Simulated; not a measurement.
## Ge (Germanium, Fd-3m): thermal expansion from first principles

Wanted: α(T), C_P(T) and B(T) of Germanium in the quasi-harmonic approximation.

Experimental results on record:
- volume expansion coefficient 16.2 1e-6/K, heat capacity C_P per formula unit 23.3 J/mol/K and bulk modulus 78 GPa near room temperature (given in “High-Throughput Prediction of Finite-Temperature Properties using the Quasi-Harmonic Approximation”, 2016, arXiv:1603.06924)

Program: an electronic-structure code. Level of theory: DFT PBEsol, scalar-relativistic, plane waves, PAW. Results are calculated unless marked as measured.

## 1. Set-up

Symmetry: Fd-3m, No. 227, cubic system. Conventional cell: a = 5.658 Å, b = 5.658 Å, c = 5.658 Å, α = 90.00°, β = 90.00°, γ = 90.00°. Ge has 4 Ge at 2.45 Å nearest.

## 2. Probe on a coarse mesh

Before spending time, one coarse run tells the gap and the pressure of the starting cell.

Input file input.yaml:

```yaml
crystal:
  lattice:
    - [0.0, 2.82891, 2.82891]
    - [2.82891, 0.0, 2.82891]
    - [2.82891, 2.82891, 0.0]
  atoms:
    - { symbol: Ge, position: [0.0, 0.0, 0.0] }
    - { symbol: Ge, position: [0.25, 0.25, 0.25] }
kpoints:
  mp_grid: { grid: [6, 6, 6] }
hamiltonian:
  xc: pbesol
scf:
  occupations: { method: gaussian, width: 0.1 }
  lower_state_search: "off"
output:
  forces: true
  stress: true
  eigenvalues: true
```

Command:

```console
$ dft run input.yaml --threads 8 --pin off --max-ram 16384MiB --backend cpu --events-out ev --progress --plain --runs-dir out
```

Numbers of over 12 decimals in the logs are rounded to 6 here.

The program printed:

```text
Engine: dft, aarch64-unknown-linux-gnu
Pseudopotentials: kind: paw
Pseudopotential: Ge, paw, valence charge 14, recommended cutoff 420 eV (normal), Ge.paw
Functional definition: PBEsol
  exchange = pbesol_x
  correlation = pbesol_c
Crystal: 2 atoms, lattice volume = 45.278 Å³
Basis set: ecut = 420 eV, 893 PW (Γ), exchange–correlation on 54×54×54 points (8 copies of the dense FFT grid, shifted against one another)
Bands: 18, of which v1, the nominal top of the filled ones, is band 14 counted from 1 (13 counted from 0)
Symmetry: 48 space group operations
Space group: Fd-3m (ITA 227), of the structure as read, at distance tolerance 3.6e-5 Å
k-points: 16 of 216
Non-local potential: Ge, projectors of the file, l = 0: 2, l = 1: 2, l = 2: 3, l = 3: 1
PAW form: soft (Blöchl's): semilocal exchange-correlation on the pseudo side does not see the compensation charge
PAW frozen core: Ge, regenerated for the run's functional, and the local potential with it (the file was generated under x = pbe(κ = 0.804, μ = 0.219515), c = pbe(β = 0.066725))
PAW one-centre angular grid: Ge, 590 points (default); XC on 64 Gauss nodes
Initial density: superposition of atomic densities (neutral atoms: chi_scale 0, normalization atom), corrected by the library's trained network
Initial wavefunctions: pseudopotential atomic-orbital guess
Functional: x = pbesol(κ = 0.804, μ = 0.123457), c = pbesol(β = 0.046)
SCF iter   1: F=—  HF=-8506.947790 eV  |F-HF|=—  |Δ(HF+E_count)|=         —  Δρ=1.96e-3  dr2=2.03e-3  ethr=1.77e-3  ⟨swp⟩=5.6  Hψ=1326  notcnv=0
preconditioner: auto → none  [insulator: Δε(μ)=0.113 eV  Ē_g=23.350 eV  σ=0.100 eV  W_gap=0.53  n_scr=14 (ndim 8)  ℏωp=29.2 eV  f_vac=0.080  D(μ)=0.29/eV (n_scr^D=0)  ε∞_Penn≈2.6]
SCF iter   2: F=—  HF=-8506.946546 eV  |F-HF|=—  |Δ(HF+E_count)|=   1.24e-3  Δρ=1.01e-3  dr2=3.36e-4  ethr=7.26e-6  ⟨swp⟩=2.6  Hψ=600  notcnv=0
SCF iter   3: F=—  HF=-8506.946652 eV  |F-HF|=—  |Δ(HF+E_count)|=   1.06e-4  Δρ=2.74e-4  dr2=2.33e-5  ethr=1.20e-6  ⟨swp⟩=2.0  Hψ=513  notcnv=0
SCF iter   4: F=—  HF=-8506.946625 eV  |F-HF|=—  |Δ(HF+E_count)|=   2.71e-5  Δρ=8.49e-5  dr2=2.23e-6  ethr=8.30e-8  ⟨swp⟩=2.0  Hψ=513  notcnv=0
SCF iter   5: F=—  HF=-8506.946625 eV  |F-HF|=—  |Δ(HF+E_count)|=   7.64e-7  Δρ=2.90e-5  dr2=2.60e-7  ethr=7.95e-9  ⟨swp⟩=2.0  Hψ=507  notcnv=0
SCF iter   6: F=-8506.946625 eV  HF=-8506.946625 eV  |F-HF|=2.28e-9  |Δ(HF+E_count)|=   5.42e-8  Δρ=4.53e-6  dr2=5.33e-9  ethr=3.57e-10  ⟨swp⟩=5.0  Hψ=1290  notcnv=0
SCF 1 converged in 6 iterations: F = -8506.946625 eV  dr2 = 5.33e-9
  greatest PAW one-centre occupation: 0.998 electrons in one spin orbital (limit 2), on the Ge atom at site 1 (counted from 0), in its partial waves of l = 2
SCF converged after 6 iterations
Free energy (F): -8506.946625 eV
Harris-Foulkes:  -8506.946625 eV  (|F-HF|=2.28e-9)
Internal energy: -8506.945205 eV  (E = F + TS)
E sigma→0 (E₀):  -8506.945915 eV
Entropy (-TS):   -0.001420 eV (-0.710 meV/atom)
Fermi energy:    8.474093 eV
--- Per-component energies (eV) ---
  E_band       = -302.091372
  E_kinetic    = 223.377623
  E_local      = -4944.783197  (includes V_loc(G=0)·N_el)
  E_nonlocal   = 840.574860
  E_hartree    = 2167.711826
  E_xc         = -150.017341
  E_vxc        = -129.578966  (∫ρ·V_xc dr)
  E_paw        = -3958.510845  (= ΣΔE_a)
  E_vpaw       = -627.110855  (= ΣTr[D̂ρ^β])
  E_aug_tail   = 0.000703  (compensation charges beyond the density's cutoff)
  E_ewald      = -2687.134708
  E_core_change = 1.835872  (= ΣΔE_core)
  E_smearing   = -0.001420  (= −TS)
  E_closure    = 0.000000  (closes the sum)
  Σ components = -8506.946625   (vs F -8506.946625, Δ=0.00e0)
--- Forces (eV/Å), atoms counted from 1 ---
  atom   1  Ge     0.00000000    -0.00000000    -0.00000000
  atom   2  Ge     0.00000000     0.00000000    -0.00000000
  max |Σ_I F_I| component: 3.70e-17 eV/Å
--- Stress (GPa, compression-positive) ---
        0.718491      -0.000000       0.000000
       -0.000000       0.718491      -0.000000
        0.000000      -0.000000       0.718491
  P = ⅓ Tr σ = 0.7185 GPa (7.185 kbar)
--- Band table (eV; the first three rows and the last of 16) ---
  k-point 0: bands = [... 10 lower, -4.3456, 8.4337, 8.4507, 8.4507, 8.4507, 10.9728, 10.9728, 10.9728]
  k-point 1: bands = [... 10 lower, -4.0084, 5.2631, 7.9255, 7.9255, 9.3575, 11.6662, 11.6662, 12.5572]
  k-point 2: bands = [... 10 lower, -3.0728, 2.3384, 7.2796, 7.2796, 8.7944, 12.1873, 12.1873, 15.3941]
  k-point 15: bands = [... 10 lower, -0.3768, -0.3768, 4.6877, 4.6877, 11.0772, 11.0772, 14.9621, 14.9621]
```

Wall time 0.33 s (8 threads of Arm Neoverse V1, shared host); peak memory 0.3 GiB.

Numbers from this step:

```
pressure          : 0.7185 GPa
volume per atom   : 22.64 Å³/atom
gap on the k-mesh : 0 eV
```

The start is under 0.72 GPa at this level and looks like a metal on this mesh.

## 3. Relaxation

The vibrations must be taken about the equilibrium of this functional, not about the starting cell, so the structure is relaxed.

input.yaml, as its differences from that of step 2:

```diff
@@ -9,3 +9,3 @@
 kpoints:
-  mp_grid: { grid: [6, 6, 6] }
+  mp_grid: { grid: [14, 14, 14] }
 hamiltonian:
@@ -19 +19,6 @@
   eigenvalues: true
+relax:
+  adjacent_minimum: "off"
+  f_tol: 0.005
+  max_steps: 80
+  cell: { stress_tol: 0.05 }
```

The program printed:

```text
[...]
Crystal: 2 atoms, lattice volume = 45.278 Å³
Basis set: ecut = 420 eV, 893 PW (Γ), exchange–correlation on 54×54×54 points (8 copies of the dense FFT grid, shifted against one another)
Bands: 18, of which v1, the nominal top of the filled ones, is band 14 counted from 1 (13 counted from 0)
Symmetry: 48 space group operations
[...]
k-points: 104 of 2744
[...]
SCF iter   1: F=—  HF=-8506.994430 eV  |F-HF|=—  |Δ(HF+E_count)|=         —  Δρ=2.54e-3  dr2=3.48e-3  ethr=1.77e-3  ⟨swp⟩=5.7  Hψ=8772  notcnv=0
[...]
SCF iter   6: F=-8506.993072 eV  HF=-8506.993072 eV  |F-HF|=2.09e-9  |Δ(HF+E_count)|=   3.60e-8  Δρ=2.07e-6  dr2=9.13e-10  ethr=3.42e-10  ⟨swp⟩=5.0  Hψ=8417  notcnv=0
SCF 1 converged in 6 iterations: F = -8506.993072 eV  dr2 = 9.13e-10
[...]
relax step   1: F+E_penalty+E_count = -8506.99307175 eV  Δ(F+E_penalty+E_count) = +0.000e0 eV  max|allowed force component| = 1.850e-17 eV/Å  Δτ_max = 0.0000 Å  P = +0.654 GPa  Ω = 45.278 Å³  (6 SCF iters, dr2 threshold 1.00e-7 eV, accepted)
Crystal: 2 atoms, lattice volume = 45.629 Å³
[...]
iter 1 solved again at ethr=3.11e-7 eV; its pass at ethr=3.10e-3 eV (dr2=8.71e-5 eV) is discarded
[...]
SCF iter   5: F=-8506.993867 eV  HF=-8506.993867 eV  |F-HF|=5.31e-8  |Δ(HF+E_count)|=   1.88e-7  Δρ=8.75e-6  dr2=2.50e-8  ethr=5.10e-10  ⟨swp⟩=5.0  Hψ=8174  notcnv=0
SCF 2 converged in 5 iterations: F = -8506.993867 eV  dr2 = 2.50e-8
relax step   2: F+E_penalty+E_count = -8506.99386709 eV  Δ(F+E_penalty+E_count) = -7.953e-4 eV  max|allowed force component| = 1.561e-17 eV/Å  Δτ_max = 0.0000 Å  P = +0.122 GPa  Ω = 45.629 Å³  energy of the carried Pulay correction = -5.085e-5 eV  (5 SCF iters, dr2 threshold 2.00e-7 eV, accepted)
Crystal: 2 atoms, lattice volume = 45.710 Å³
[...]
SCF iter   5: F=-8506.993887 eV  HF=-8506.993887 eV  |F-HF|=2.46e-9  |Δ(HF+E_count)|=   9.33e-9  Δρ=1.53e-6  dr2=9.98e-10  ethr=5.32e-11  ⟨swp⟩=3.5  Hψ=5452  notcnv=0
SCF 3 converged in 5 iterations: F = -8506.993887 eV  dr2 = 9.98e-10
relax step   3: F+E_penalty+E_count = -8506.99388713 eV  Δ(F+E_penalty+E_count) = -2.004e-5 eV  max|allowed force component| = 6.476e-17 eV/Å  Δτ_max = 0.0000 Å  P = +0.002 GPa  Ω = 45.710 Å³  energy of the carried Pulay correction = -6.260e-5 eV  (5 SCF iters, dr2 threshold 3.74e-8 eV, accepted)
[...]
SCF iter   1: F=—  HF=-8506.993954 eV  |F-HF|=—  |Δ(HF+E_count)|=         —  Δρ=5.39e-6  dr2=2.79e-9  ethr=2.35e-7  ⟨swp⟩=2.4  Hψ=12827  notcnv=0
eigensolver tolerance schedule: the retry pair's looser diagonalisation over-reported the residual by 23567.23 of it (diagonalisation noise at an unbounded share of the residual, at the tolerance the schedule requests for it); recorded, not acted on — ethr = c·dr2/N_el stays at c = 1.0e-1
SCF iter   2: F=—  HF=-8506.993952 eV  |F-HF|=—  |Δ(HF+E_count)|=   2.63e-6  Δρ=5.31e-6  dr2=5.48e-9  ethr=9.96e-12  ⟨swp⟩=3.0  Hψ=4527  notcnv=0
[...]
SCF iter   5: F=-8506.993952 eV  HF=-8506.993952 eV  |F-HF|=7.28e-12  |Δ(HF+E_count)|=  8.55e-11  Δρ=1.21e-7  dr2=9.56e-12  ethr=1.00e-12  ⟨swp⟩=5.0  Hψ=7079  notcnv=0
SCF 4 converged in 5 iterations: F = -8506.993952 eV  dr2 = 9.56e-12
relax step   4: F+E_penalty+E_count = -8506.99395170 eV  Δ(F+E_penalty+E_count) = -6.457e-5 eV  max|allowed force component| = 3.585e-17 eV/Å  Δτ_max = 0.0000 Å  P = +0.002 GPa  Ω = 45.710 Å³  stress off target by 2.39e-3 GPa  SCF on the basis re-selected at this cell (its energy is not comparable with the rows above)  (5 SCF iters)
basis re-selected at this cell: Δ(F+E_penalty+E_count) = -6.457e-5 eV, ΔP = +0.000 GPa vs the last step (what re-selecting the basis moved, of the pressure what is left beyond the Pulay correction that the steps carried, after the strain that the cell walked since its last selection, with what the two solves' SCF thresholds leave and, on support functions, any second-order correction that the steps lacked; it is no m [...]
SCF converged after 5 iterations
Free energy (F): -8506.993952 eV
[...]
Internal energy: -8506.993706 eV  (E = F + TS)
E sigma→0 (E₀):  -8506.993829 eV
Entropy (-TS):   -0.000246 eV (-0.123 meV/atom)
Fermi energy:    8.330601 eV
[...]
--- Stress (GPa, compression-positive) ---
        0.002386      -0.000000       0.000000
       -0.000000       0.002386      -0.000000
        0.000000      -0.000000       0.002386
  P = ⅓ Tr σ = 0.0024 GPa (0.024 kbar)
--- Band table (eV; the first three rows and the last of 104) ---
  k-point 0: bands = [... 10 lower, -4.4074, 8.2119, 8.3153, 8.3153, 8.3153, 10.8378, 10.8378, 10.8378]
  k-point 1: bands = [... 10 lower, -4.3454, 6.9663, 8.1901, 8.1901, 9.1324, 11.0046, 11.0046, 11.1013]
  k-point 2: bands = [... 10 lower, -4.1611, 5.5816, 7.9041, 7.9041, 9.2458, 11.3862, 11.3862, 11.9994]
  k-point 103: bands = [... 10 lower, -0.4578, -0.4578, 4.4571, 4.4571, 11.9182, 11.9182, 13.6246, 13.6246]
--- Relaxed structure (3 steps of the walk, 3 accepted, 1 SCFs on fresh bases) ---
  F+E_penalty+E_count = -8506.99395170 eV   max|allowed force component| = 3.585e-17 eV/Å   (the final SCF, on the basis selected at the relaxed cell)
  cell:  # Å, volume = 45.7102 Å³
    - [0, 2.837882, 2.837882]
    - [2.837882, 0, 2.837882]
    - [2.837882, 2.837882, 0]
  atoms:
    - { symbol: Ge, position: [0, 0, 0] }
    - { symbol: Ge, position: [0.25, 0.25, 0.25] }
```

The job ended after 2.9 s (8 threads; peak memory 0.43 GiB).

Step by step:

| step | energy less that of the first step (eV) | largest force component (eV/Å) | pressure (GPa) | volume (Å³) |
| --- | --- | --- | --- | --- |
| 1 | 0.0000 | 0.0000 | 0.65 | 45.28 |
| 2 | -0.0008 | 0.0000 | 0.12 | 45.63 |
| 3 | -0.0008 | 0.0000 | 0.00 | 45.71 |
| 4* | -0.0009 | 0.0000 | 0.00 | 45.71 |

Relaxation steps marked * repeat the geometry before them on a plane-wave basis chosen anew for their cell, so energy and pressure can jump there.

The run keeps the 48 symmetry operations that it works with, so distortions that break them were not tested.

| conventional cell, symmetrised | before | after | change |
| --- | --- | --- | --- |
| a (Å) | 5.658 | 5.676 | +0.3 % |
| b (Å) | 5.658 | 5.676 | +0.3 % |
| c (Å) | 5.658 | 5.676 | +0.3 % |
| volume (Å³/atom) | 22.64 | 22.86 | +1.0 % |

The relaxed structure:

```cif
data_structure
_symmetry_space_group_name_H-M 'P 1'
_symmetry_Int_Tables_number 1
_cell_length_a 4.0134
_cell_length_b 4.0134
_cell_length_c 4.0134
_cell_angle_alpha 60.000
_cell_angle_beta 60.000
_cell_angle_gamma 60.000
_cell_volume 45.71
loop_
_atom_site_label
_atom_site_type_symbol
_atom_site_fract_x
_atom_site_fract_y
_atom_site_fract_z
_atom_site_occupancy
Ge1 Ge 0.00000 0.00000 0.00000 1
Ge2 Ge 0.25000 0.25000 0.25000 1
```

Numbers from this step:

| Item | Value |
| --- | --- |
| pressure | 0.002386 GPa |
| volume per atom | 22.86 Å³/atom |

The relaxation ends with a pressure of 0.00 GPa.

## 4. Relaxing to small residual forces and stress

The thresholds are tightened for a last relaxation ahead of the phonons, and where mesh or smearing change with them the cell follows.

Input file input.yaml:

```yaml
crystal:
  lattice:
    - [0.0, 2.8378824038, 2.8378824038]
    - [2.8378824038, 0.0, 2.8378824038]
    - [2.8378824038, 2.8378824038, 0.0]
  atoms:
    - { symbol: Ge, position: [0.0, 0.0, 0.0] }
    - { symbol: Ge, position: [0.25, 0.25, 0.25] }
kpoints:
  mp_grid: { grid: [16, 16, 16] }
hamiltonian:
  xc: pbesol
scf:
  occupations: { method: methfessel_paxton, width: 0.2 }
  lower_state_search: "off"
output:
  forces: true
  stress: true
  eigenvalues: true
  write_density: true
  write_potential: true
  elf: true
  volumetric_format: npy
relax:
  adjacent_minimum: "off"
  f_tol: 0.001
  max_steps: 60
  cell: { stress_tol: 0.01 }
```

The program printed:

```text
[...]
Crystal: 2 atoms, lattice volume = 45.710 Å³
Basis set: ecut = 420 eV, 893 PW (Γ), exchange–correlation on 54×54×54 points (8 copies of the dense FFT grid, shifted against one another)
Bands: 18, of which v1, the nominal top of the filled ones, is band 14 counted from 1 (13 counted from 0)
Symmetry: 48 space group operations
[...]
k-points: 145 of 4096
[...]
SCF iter   1: F=—  HF=-8506.995318 eV  |F-HF|=—  |Δ(HF+E_count)|=         —  Δρ=2.70e-3  dr2=4.01e-3  ethr=1.77e-3  ⟨swp⟩=5.0  Hψ=11150  notcnv=0
[...]
SCF iter   8: F=-8506.994088 eV  HF=-8506.994088 eV  |F-HF|=9.98e-9  |Δ(HF+E_count)|=   5.34e-8  S|Δr|=    0.00e0  Δρ=4.79e-6  dr2=4.32e-9  ethr=2.14e-10  ⟨swp⟩=7.2  Hψ=15254  notcnv=0
SCF 1 converged in 8 iterations: F = -8506.994088 eV  dr2 = 4.32e-9
[...]
relax step   1: F+E_penalty+E_count = -8506.99408812 eV  Δ(F+E_penalty+E_count) = +0.000e0 eV  max|allowed force component| = 1.850e-17 eV/Å  Δτ_max = 0.0000 Å  P = +0.002 GPa  Ω = 45.710 Å³  (8 SCF iters, dr2 threshold 1.00e-7 eV, accepted)
[...]
SCF iter   5: F=-8506.994088 eV  HF=-8506.994088 eV  |F-HF|=0.00e0  |Δ(HF+E_count)|=  7.28e-12  S|Δr|=    0.00e0  Δρ=3.02e-8  dr2=4.32e-13  ethr=1.00e-12  ⟨swp⟩=4.9  Hψ=9546  notcnv=0
SCF 2 converged in 5 iterations: F = -8506.994088 eV  dr2 = 4.32e-13
relax step   2: F+E_penalty+E_count = -8506.99408813 eV  Δ(F+E_penalty+E_count) = -5.639e-9 eV  max|allowed force component| = 4.626e-18 eV/Å  Δτ_max = 0.0000 Å  P = +0.002 GPa  Ω = 45.710 Å³  stress off target by 1.88e-3 GPa  SCF on the basis re-selected at this cell (its energy is not comparable with the rows above)  (5 SCF iters)
[...]
SCF converged after 5 iterations
Stability not checked: this state was not tested for a lower state beside it, because cold or Methfessel-Paxton smearing, or corrected tetrahedra, fill the levels in a way that the test cannot read (fill_not_monotonic; see scf.lower_state_search)
Free energy (F): -8506.994088 eV
[...]
Internal energy: -8506.994222 eV  (E = F + TS)
E sigma→0 (E₀):  -8506.994122 eV
Entropy (-TS):   0.000134 eV (0.067 meV/atom)
Fermi energy:    8.333911 eV
Step filling:    the computed levels leave a gap of 0.0000 eV = 0.0 smearing widths at the electron count; against every level under it full and every level over it empty, smearing changes F+E_penalty+E_count by +0.094 meV and its σ→0 estimate by +0.060 meV
[...]
--- Stress (GPa, compression-positive) ---
        0.001876       0.000000       0.000000
       -0.000000       0.001876       0.000000
       -0.000000      -0.000000       0.001876
  P = ⅓ Tr σ = 0.0019 GPa (0.019 kbar)
--- Band table (eV; the first three rows and the last of 145) ---
  k-point 0: bands = [... 10 lower, -4.4075, 8.2118, 8.3152, 8.3152, 8.3152, 10.8377, 10.8377, 10.8377]
  k-point 1: bands = [... 10 lower, -4.3600, 7.1368, 8.2175, 8.2175, 9.0665, 10.9676, 10.9676, 11.0328]
  k-point 2: bands = [... 10 lower, -4.2186, 5.9277, 7.9825, 7.9825, 9.2691, 11.2824, 11.2824, 11.7305]
  k-point 144: bands = [... 10 lower, -0.4529, -0.4529, 4.4237, 4.4237, 12.5584, 12.5584, 12.9419, 12.9419]
--- Relaxed structure (1 steps of the walk, 1 accepted, 1 SCFs on fresh bases) ---
[...]
cell:  # Å, volume = 45.7102 Å³
    - [0.0, 2.8378824038, 2.8378824038]
    - [2.8378824038, 0.0, 2.8378824038]
    - [2.8378824038, 2.8378824038, 0.0]
  atoms:
    - { symbol: Ge, position: [0.0, 0.0, 0.0] }
    - { symbol: Ge, position: [0.25, 0.25, 0.25] }
```

It took 2.5 s on 8 threads; peak memory 0.46 GiB; 17 s of CPU time.

Little changed from the start: no atom moved by 0.005 Å and no cell edge by 0.1 %.

Numbers from this step:

```yaml
pressure: 0.001876 GPa
```

Valence density in the ac plane of a cell with a along [110], b along [-110] and c along [001] of the cube at fractional y = 0.000, with atoms of Ge within 0.2 Å of it. It is the smooth field of the valence electrons, not physical close to the nuclei.

Values in e/Å³, 8 rows by 16 columns, each cell a mean:
```
 0  0  0  0  1  0  0  0  0  0  0  0  1  0  0  0
 0  0  1 10 19  1  0  0  0  0  1 10 19  1  0  0
 1  0  1  6 11  1  0  0  1  0  1  6 11  1  0  0
19  1  0  0  0  0  1 11 19  1  0  0  0  0  1 11
10  1  0  0  0  0  0  6 10  1  0  0  0  0  0  6
 0  0  0  0  0  0  0  0  0  0  0  0  0  0  0  0
 0  0  0  0  0  0  0  0  0  0  0  0  0  0  0  0
 0  0  0  0  0  0  0  0  0  0  0  0  0  0  0  0
```
Columns run along a (8.0 Å), rows up along c (5.7 Å), edges of the conventional cell, whose origin can differ from the input's. Atoms in or near the plane, at fractional coordinates: Ge at (0.00, 0.50), Ge at (0.50, 0.50), Ge at (0.25, 0.75), Ge at (0.75, 0.75).

Electrostatic potential energy in the ac plane of a cell with a along [110], b along [-110] and c along [001] of the cube at fractional y = 0.000, with atoms of Ge within 0.2 Å of it. With pseudopotentials it is smooth inside the atoms' cores, unlike the true potential.

Ten even steps from '0' (-33 eV) to '9' (12 eV), each cell a mean:
```
9999888999999998889999
9998544789999985447899
9985201479999852014799
9984100279999841002799
7885201378778852013787
3477534676334775346763
0158888873001588888730
0148999972001489999720
1268999974112689999741
5689999997556899999975
8999999999889999999998
9999999999999999999999
9999999999999999999999
9999999999999999999999
9999999999999999999999
```
Columns run along a (8.0 Å; values clipped at the 3rd and 97th percentile), rows up along c (5.7 Å), edges of the conventional cell, whose origin can differ from the input's. Atoms in or near the plane, at fractional coordinates: Ge at (0.00, 0.50), Ge at (0.50, 0.50), Ge at (0.25, 0.75), Ge at (0.75, 0.75).

ELF in the ac plane of a cell with a along [110], b along [-110] and c along [001] of the cube at fractional y = 0.000, with atoms of Ge within 0.2 Å of it. It is the smooth field of the valence electrons, not physical close to the nuclei.

Values, 8 rows by 16 columns, each cell a mean:
```
0.04 0.15 0.34 0.40 0.40 0.37 0.22 0.06 0.04 0.15 0.34 0.40 0.40 0.37 0.22 0.06
0.26 0.42 0.38 0.14 0.09 0.30 0.43 0.30 0.26 0.42 0.38 0.14 0.09 0.30 0.43 0.30
0.43 0.62 0.54 0.22 0.16 0.44 0.66 0.48 0.43 0.62 0.54 0.22 0.16 0.44 0.66 0.48
0.12 0.37 0.62 0.50 0.45 0.63 0.48 0.15 0.12 0.37 0.62 0.50 0.45 0.63 0.48 0.15
0.16 0.33 0.38 0.21 0.17 0.34 0.36 0.20 0.16 0.33 0.38 0.21 0.17 0.34 0.36 0.20
0.41 0.34 0.16 0.04 0.03 0.11 0.29 0.39 0.41 0.34 0.16 0.04 0.03 0.11 0.29 0.39
0.14 0.08 0.04 0.03 0.03 0.03 0.07 0.13 0.14 0.08 0.04 0.03 0.03 0.03 0.07 0.13
0.02 0.03 0.10 0.19 0.21 0.13 0.05 0.02 0.02 0.03 0.10 0.19 0.21 0.13 0.05 0.02
```
Columns run along a (8.0 Å), rows up along c (5.7 Å), edges of the conventional cell, whose origin can differ from the input's. Atoms in or near the plane, at fractional coordinates: Ge at (0.00, 0.50), Ge at (0.50, 0.50), Ge at (0.25, 0.75), Ge at (0.75, 0.75).

The residual pressure is 0.0019 GPa, small enough for phonons.

[end of part 1 of 3]

[Logs are printed without paths, hosts, clocks, repeated set-up lines and the standing remarks that a program may print on its own settings, such as how far it seeks lower states.]

[Hosts, paths, dates, database ids (printed as entryN), source tags and the programs' standing remarks are cut or masked in the printed files.]

[A step with changed settings may run another functional than the one named; its input shows which.]

[Pressures of single members of a volume series are the stress at the run's cutoff; with an incomplete basis they can lie off −dE/dV of the same runs, and they are not shown converged.]
